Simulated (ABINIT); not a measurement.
# HgS (Cinnabar): a self-consistent loop beyond G0W0, cycle by cycle, part 2 of 3

Aim: iterate the self-energy on HgS (Cinnabar) and follow the gap from cycle to cycle.

ABINIT 10.8.3; PBE and many-body steps on it, plane waves. Known limits of the many-body steps: not at the basis limit; no spin-orbit coupling; coarse k mesh.

So far. Step 5 (evGW0, cycle 1): Against G0W0 in ABINIT (3×3×2 mesh, 303 bands, screening to 130.6 eV, Godby-Needs plasmon pole), the gap moves by +0.219 eV. This first cycle still uses the starting levels; it takes the full correction, at all points of the mesh, and its linearised value is 2.305 eV. Step 6 (evGW0, cycle 2): Against the cycle before, the gap moves by −0.142 eV.

## 7. evGW0, cycle 3

Level of this step: evGW0 on PBE, plane waves, norm-conserving pseudopotentials (ABINIT).

Contents of run.abi:

```
acell 3*1.0 Angstrom
rprim 
  4.145000000008 -0.000000000002 0.000000000000
  -2.072500000002 3.589675298694 0.000000000000
  0.000000000000 0.000000000000 9.496000000000
ntypat 2
znucl 80 16
natom 6
typat 1 1 1 2 2 2
xred 
  0.719800000000 0.000000000000 0.666666666667
  0.000000000000 0.719800000000 0.333333333333
  0.280200000000 0.280200000000 0.000000000000
  0.488900000000 0.000000000000 0.166666666667
  0.000000000000 0.488900000000 0.833333333333
  0.511100000000 0.511100000000 0.500000000000
pp_dirpath "pseudos"
pseudos "Hg.upf, S.upf"
ecut 29
ngkpt 3 3 2
nshiftk 1
shiftk 0 0 0
kptopt 1
chksymbreak 0
istwfk *1
occopt 1
irdwfk 1
optdriver 4
nband 303
gwcalctyp 10
ecutsigx 29
symsigma 1
nkptgw 6
kptgw 
  0.0000000000 0.0000000000 0.0000000000
  0.3333333333 0.0000000000 0.0000000000
  0.3333333333 0.3333333333 0.0000000000
  0.0000000000 0.0000000000 0.5000000000
  0.3333333333 0.0000000000 0.5000000000
  0.3333333333 0.3333333333 0.5000000000
bdgw 
  16 51
  16 51
  16 51
  16 51
  16 51
  16 51
ecuteps 4.8
irdscr 1
ppmodel 1
irdqps 1
indata_prefix "in"
outdata_prefix "out"
tmpdata_prefix "tmp"
```

The run is started by

```sh
> OMP_NUM_THREADS=1 mpirun -n 16 abinit run.abi > log
```

Log:

```text
.Version 10.8.3 of ABINIT. v10.8.2 released Aug 2026.

 Symmetries : space group P3_2 2 1 (#154); Bravais hP (primitive hexag.)
[... echo of the input left out ...]
== DATASET  1 ==================================================================
-   mpi_nproc: 16, omp_nthreads: 1 (-1 if OMP is not activated)

--- !DatasetInfo
iteration_state: {dtset: 1, }
dimensions: {natom: 6, nkpt: 6, mband: 303, nsppol: 1, nspinor: 1, nspden: 1, mpw: 7195, }
cutoff_energies: {ecut:  29.0, pawecutdg:  -1.0, }
[...]
.  kptgw no:  4; Maximum DeltaE = (  -0.001  -0.000) for band index: 28
.  kptgw no:  5; Maximum DeltaE = (   0.008   0.002) for band index: 13
.  kptgw no:  6; Maximum DeltaE = (   0.005   0.000) for band index:  9

== END DATASET(S) ==============================================================
================================================================================

 -outvars: echo values of variables after computation  --------
           etotal      0.0000000000E+00
            nband         303
             nkpt           6
          spgroup         154
 [... the other variables as echoed above ...]

 Calculation completed.
```

Wall time 13 min (16 MPI ranks of Arm Neoverse N1, shared host); peak memory 11 GiB; 3.4 h of CPU time.

Numbers from this step:

```
quasiparticle gap on the mesh                         : 2.401 eV
gap of the density functional on the mesh             : 1.441 eV
k of the valence top                                  : 0, 0, 0
k of the conduction bottom                            : 0, 0, 0
least direct quasiparticle gap on the computed points : 2.401 eV
```

Against the cycle before, the gap moves by +0.019 eV.

## 8. evGW0, cycle 4

run.abi is that of step 7.

Log:

```text
.Version 10.8.3 of ABINIT. v10.8.2 released Aug 2026.

 Symmetries : space group P3_2 2 1 (#154); Bravais hP (primitive hexag.)
[... echo of the input left out ...]
== DATASET  1 ==================================================================
-   mpi_nproc: 16, omp_nthreads: 1 (-1 if OMP is not activated)

--- !DatasetInfo
iteration_state: {dtset: 1, }
dimensions: {natom: 6, nkpt: 6, mband: 303, nsppol: 1, nspinor: 1, nspden: 1, mpw: 7195, }
cutoff_energies: {ecut:  29.0, pawecutdg:  -1.0, }
[...]
.  kptgw no:  4; Maximum DeltaE = (  -0.001   0.000) for band index:  5
.  kptgw no:  5; Maximum DeltaE = (  -0.001   0.000) for band index: 11
.  kptgw no:  6; Maximum DeltaE = (  -0.001   0.000) for band index:  5

== END DATASET(S) ==============================================================
================================================================================

 -outvars: echo values of variables after computation  --------
           etotal      0.0000000000E+00
            nband         303
             nkpt           6
          spgroup         154
 [... the other variables as echoed above ...]

 Calculation completed.
```

Run time: 13 min. Hardware: 16 MPI ranks; peak memory 11 GiB.

This step gave:

| Item | Value |
| --- | --- |
| quasiparticle gap on the mesh | 2.399 eV |
| gap of the density functional on the mesh | 1.441 eV |
| k of the valence top | 0, 0, 0 |
| k of the conduction bottom | 0, 0, 0 |
| least direct quasiparticle gap on the computed points | 2.399 eV |

Against the cycle before, the gap moves by −0.002 eV.

## 9. Screening, 3×3×2 mesh, 303 bands, screening to 130.6 eV

This step: RPA screening on PBE, plane waves, norm-conserving pseudopotentials.

Edit run.abi of step 8 so:

```diff
@@ -27,26 +27,13 @@
 irdwfk 1
-optdriver 4
+optdriver 3
 nband 303
+ecuteps 4.8
+inclvkb 2
+awtr 1
+symchi 1
 gwcalctyp 10
-ecutsigx 29
-symsigma 1
-nkptgw 6
-kptgw 
-  0.0000000000 0.0000000000 0.0000000000
-  0.3333333333 0.0000000000 0.0000000000
-  0.3333333333 0.3333333333 0.0000000000
-  0.0000000000 0.0000000000 0.5000000000
-  0.3333333333 0.0000000000 0.5000000000
-  0.3333333333 0.3333333333 0.5000000000
-bdgw 
-  16 51
-  16 51
-  16 51
-  16 51
-  16 51
-  16 51
-ecuteps 4.8
-irdscr 1
-ppmodel 1
-irdqps 1
+mbpt_sciss 1.002 eV
+nqptdm 1
+qptdm 
+  0 0 0
 indata_prefix "in"
```

Log:

```text
.Version 10.8.3 of ABINIT. v10.8.2 released Aug 2026.

 Symmetries : space group P3_2 2 1 (#154); Bravais hP (primitive hexag.)
[... echo of the input left out ...]
== DATASET  1 ==================================================================
-   mpi_nproc: 16, omp_nthreads: 1 (-1 if OMP is not activated)

--- !DatasetInfo
iteration_state: {dtset: 1, }
dimensions: {natom: 6, nkpt: 6, mband: 303, nsppol: 1, nspinor: 1, nspden: 1, mpw: 7195, }
cutoff_energies: {ecut:  29.0, pawecutdg:  -1.0, }
electrons: {nelect:   7.80000000E+01, charge:   0.00000000E+00, occopt:   1.00000000E+00, tsmear:   1.00000000E-02, }

 SCREENING: Calculation of the susceptibility and dielectric matrices

 Based on a program developped by R.W. Godby, V. Olevano, G. Onida, and L. Reining.
 Incorporated in ABINIT by V. Olevano, G.-M. Rignanese, and M. Torrent.
.Using double precision arithmetic ; gwpc =  8

[... cell and pseudopotentials left out ...]
--------------------------------------------------------------------------------

 ==== K-mesh for the wavefunctions ====
 Number of points in the irreducible wedge :     6
[... list of points left out ...]
 Together with  6 symmetry operations and time-reversal symmetry
 yields    18 points in the full Brillouin Zone.

 ==== Q-mesh for the screening function ====
 Number of points in the irreducible wedge :     6
[... list of points left out ...]
 Together with  6 symmetry operations and time-reversal symmetry
 yields    18 points in the full Brillouin Zone.

 setmesh: FFT mesh size selected  =    27x   27x   72
          total number of points  =        52488

 vcoul_init : cutoff-mode = AUXILIARY_FUNCTION
 q-points for optical limit:   1
     1)      0.000010    0.000020    0.000030

 Dielectric matrix will be calculated only for some
 selected q points provided by the user through the input variables
 nqptdm and qptdm

- screening: taking advantage of time-reversal symmetry
- Maximum band index for partially occupied states nbvw = 39
- Remaining bands to be divided among processors   nbcw = 264
- Number of bands treated by each node ~16

 rdqps: reading QP wavefunctions of the previous step
        looking for file in_QPS
 file not found, 1st iteration initialized with KS eigenelements

 screening : performing a first self-consistency
 update of the energies in W by a scissor operator
 applying a scissor operator of [eV] :   1.002

 Number of electrons calculated from density =   78.0000; Expected =   78.0000
 average of density, n =  0.081805
 r_s =    1.4290
 omega_plasma =   27.5895 [eV]

 calculating chi0 at frequencies [eV] :
  1    0.000000E+00    0.000000E+00
  2    0.000000E+00    2.758954E+01

--------------------------------------------------------------------------------
  q-point number  1        q = ( 0.000000, 0.000000, 0.000000) [r.l.u.]
--------------------------------------------------------------------------------
[... chi0 elements left out ...]
 For q-point:  0.000010 0.000020 0.000030
  dielectric constant =   7.1891
  dielectric constant without local fields =   8.2765

  Average fulfillment of the sum rule on Im[epsilon] for q-point    1 :     83.72  [%]
[... wings left out ...]
== END DATASET(S) ==============================================================
================================================================================

 -outvars: echo values of variables after computation  --------
           etotal      0.0000000000E+00
            nband         303
             nkpt           6
          spgroup         154
 [... the other variables as echoed above ...]

 Calculation completed.
```

Wall time 81 s (16 MPI ranks); peak memory 7.3 GiB; 20 min of CPU time.

This step gave:

| Property | Result |
| --- | --- |
| ε∞ with local fields, on this mesh, along the program's q direction | 7.189 |
| the same without local fields | 8.277 |
| plasma frequency | 27.59 eV |
| plane waves in the screening matrix | 473 |

This screening uses the functional's bands under a rigid shift, the mean opening of the cycle before.

## 10. Screening, 3×3×2 mesh, 303 bands, screening to 130.6 eV

This step: RPA screening on PBE from quasiparticle energies, plane waves, norm-conserving pseudopotentials.

Edit run.abi of step 9 so:

```diff
@@ -33,7 +33,11 @@
 symchi 1
+irdqps 1
 gwcalctyp 10
-mbpt_sciss 1.002 eV
-nqptdm 1
+nqptdm 5
 qptdm 
-  0 0 0
+  0.3333333333 0.0000000000 0.0000000000
+  0.3333333333 0.3333333333 0.0000000000
+  0.0000000000 0.0000000000 0.5000000000
+  0.3333333333 0.0000000000 0.5000000000
+  0.3333333333 0.3333333333 0.5000000000
 indata_prefix "in"
```

Contents of mrgscr.stdin:

```
2
merged
q0_SCR
out_SCR
1
```

The run is started by

```sh
> OMP_NUM_THREADS=1 mpirun -n 16 abinit run.abi > log; mrgscr < mrgscr.stdin
```

Log:

```text
.Version 10.8.3 of ABINIT. v10.8.2 released Aug 2026.

 Symmetries : space group P3_2 2 1 (#154); Bravais hP (primitive hexag.)
[... echo of the input left out ...]
== DATASET  1 ==================================================================
-   mpi_nproc: 16, omp_nthreads: 1 (-1 if OMP is not activated)

--- !DatasetInfo
iteration_state: {dtset: 1, }
dimensions: {natom: 6, nkpt: 6, mband: 303, nsppol: 1, nspinor: 1, nspden: 1, mpw: 7195, }
cutoff_energies: {ecut:  29.0, pawecutdg:  -1.0, }
[...]
q-point number  1        q = ( 0.333333, 0.000000, 0.000000) [r.l.u.]
--------------------------------------------------------------------------------
[... chi0 elements left out ...]
  Average fulfillment of the sum rule on Im[epsilon] for q-point    2 :     84.19  [%]

--------------------------------------------------------------------------------
  q-point number  2        q = ( 0.333333, 0.333333, 0.000000) [r.l.u.]
--------------------------------------------------------------------------------
[... chi0 elements left out ...]
  Average fulfillment of the sum rule on Im[epsilon] for q-point    3 :     81.73  [%]

 [... 3 further q-points ...]
```

Run time: 3.2 min. Hardware: 16 MPI ranks; peak memory 6 GiB.

Numbers from this step:

* plasma frequency: 27.59 eV
* plane waves in the screening matrix: 473

This screening reads the quasiparticle levels of the cycle before.

## 11. evGW, cycle 1

This step: evGW on PBE, plane waves, norm-conserving pseudopotentials.

Edit run.abi of step 10 so:

```diff
@@ -27,12 +27,10 @@
 irdwfk 1
-optdriver 3
+optdriver 4
 nband 303
-ecuteps 4.8
-inclvkb 2
-awtr 1
-symchi 1
-irdqps 1
 gwcalctyp 10
-nqptdm 5
-qptdm 
+ecutsigx 29
+symsigma 1
+nkptgw 6
+kptgw 
+  0.0000000000 0.0000000000 0.0000000000
   0.3333333333 0.0000000000 0.0000000000
@@ -42,2 +40,13 @@
   0.3333333333 0.3333333333 0.5000000000
+bdgw 
+  16 51
+  16 51
+  16 51
+  16 51
+  16 51
+  16 51
+ecuteps 4.8
+irdscr 1
+ppmodel 1
+irdqps 1
 indata_prefix "in"
```

The run is started by

```sh
> OMP_NUM_THREADS=1 mpirun -n 16 abinit run.abi > log
```

Log:

```text
.Version 10.8.3 of ABINIT. v10.8.2 released Aug 2026.

 Symmetries : space group P3_2 2 1 (#154); Bravais hP (primitive hexag.)
[... echo of the input left out ...]
== DATASET  1 ==================================================================
-   mpi_nproc: 16, omp_nthreads: 1 (-1 if OMP is not activated)

--- !DatasetInfo
iteration_state: {dtset: 1, }
dimensions: {natom: 6, nkpt: 6, mband: 303, nsppol: 1, nspinor: 1, nspden: 1, mpw: 7195, }
cutoff_energies: {ecut:  29.0, pawecutdg:  -1.0, }
[...]
.  kptgw no:  4; Maximum DeltaE = (  -0.083   0.000) for band index:  1
.  kptgw no:  5; Maximum DeltaE = (  -0.074   0.000) for band index:  2
.  kptgw no:  6; Maximum DeltaE = (   0.077  -0.000) for band index:  7

== END DATASET(S) ==============================================================
================================================================================

 -outvars: echo values of variables after computation  --------
           etotal      0.0000000000E+00
            nband         303
             nkpt           6
          spgroup         154
 [... the other variables as echoed above ...]

 Calculation completed.
```

Elapsed: 13 min, on 16 MPI ranks; peak memory 11 GiB; 3.4 h of CPU time.

This step gave:

| Property | Result |
| --- | --- |
| quasiparticle gap on the mesh | 2.545 eV |
| gap of the density functional on the mesh | 1.441 eV |
| k of the valence top | 0, 0, 0 |
| k of the conduction bottom | 0, 0, 0 |
| least direct quasiparticle gap on the computed points | 2.545 eV |

Against G0W0 in ABINIT (3×3×2 mesh, 303 bands, screening to 130.6 eV, Godby-Needs plasmon pole), the gap moves by +0.240 eV.

## 12. Screening, 3×3×2 mesh, 303 bands, screening to 130.6 eV

This step: RPA screening on PBE, plane waves, norm-conserving pseudopotentials.

Edit run.abi of step 11 so:

```diff
@@ -27,26 +27,13 @@
 irdwfk 1
-optdriver 4
+optdriver 3
 nband 303
+ecuteps 4.8
+inclvkb 2
+awtr 1
+symchi 1
 gwcalctyp 10
-ecutsigx 29
-symsigma 1
-nkptgw 6
-kptgw 
-  0.0000000000 0.0000000000 0.0000000000
-  0.3333333333 0.0000000000 0.0000000000
-  0.3333333333 0.3333333333 0.0000000000
-  0.0000000000 0.0000000000 0.5000000000
-  0.3333333333 0.0000000000 0.5000000000
-  0.3333333333 0.3333333333 0.5000000000
-bdgw 
-  16 51
-  16 51
-  16 51
-  16 51
-  16 51
-  16 51
-ecuteps 4.8
-irdscr 1
-ppmodel 1
-irdqps 1
+mbpt_sciss 1.164 eV
+nqptdm 1
+qptdm 
+  0 0 0
 indata_prefix "in"
```

Log:

```text
.Version 10.8.3 of ABINIT. v10.8.2 released Aug 2026.

 Symmetries : space group P3_2 2 1 (#154); Bravais hP (primitive hexag.)
[... echo of the input left out ...]
== DATASET  1 ==================================================================
-   mpi_nproc: 16, omp_nthreads: 1 (-1 if OMP is not activated)

--- !DatasetInfo
iteration_state: {dtset: 1, }
dimensions: {natom: 6, nkpt: 6, mband: 303, nsppol: 1, nspinor: 1, nspden: 1, mpw: 7195, }
cutoff_energies: {ecut:  29.0, pawecutdg:  -1.0, }
[...]
[... chi0 elements left out ...]
 For q-point:  0.000010 0.000020 0.000030
  dielectric constant =   7.0222
  dielectric constant without local fields =   8.0733

  Average fulfillment of the sum rule on Im[epsilon] for q-point    1 :     84.24  [%]
[... wings left out ...]
== END DATASET(S) ==============================================================
================================================================================

 -outvars: echo values of variables after computation  --------
           etotal      0.0000000000E+00
            nband         303
             nkpt           6
          spgroup         154
 [... the other variables as echoed above ...]

 Calculation completed.
```

It took 95 s on 16 MPI ranks; peak memory 7.3 GiB.

This step gave:

```yaml
eps_infinity_with_local_fields_on_this_mesh_along_the_program_s_q_direction: 7.022
the_same_without_local_fields: 8.073
plasma_frequency: 27.59 eV
plane_waves_in_the_screening_matrix: 473
```

This screening uses the functional's bands under a rigid shift, the mean opening of the cycle before.

(Continued in part 3 of 3.)

[Paths, hosts, dates, memory and timing lines, banners, echoed tables and standing remarks are left out of the program output.]

[Logs are printed without paths, hosts, clocks, repeated set-up lines and the standing remarks that a program may print on its own settings, such as how far it seeks lower states.]

[Runs of the session that timed out or met a known fault of the program may be left out.]

[Hosts, paths, dates, database ids (printed as entryN), source tags and the programs' standing remarks are cut or masked in the printed files.]

[G0W0 gaps are taken among the corrected bands and points alone; a level outside them can change the order at an edge.]

[Where the unnamed code stands beside ABINIT at settings called matched, ABINIT's density can come from a denser mesh and the files from another edition; pairs whose starting gaps differed by over 0.03 eV were left out, so agreement reads better than it is.]
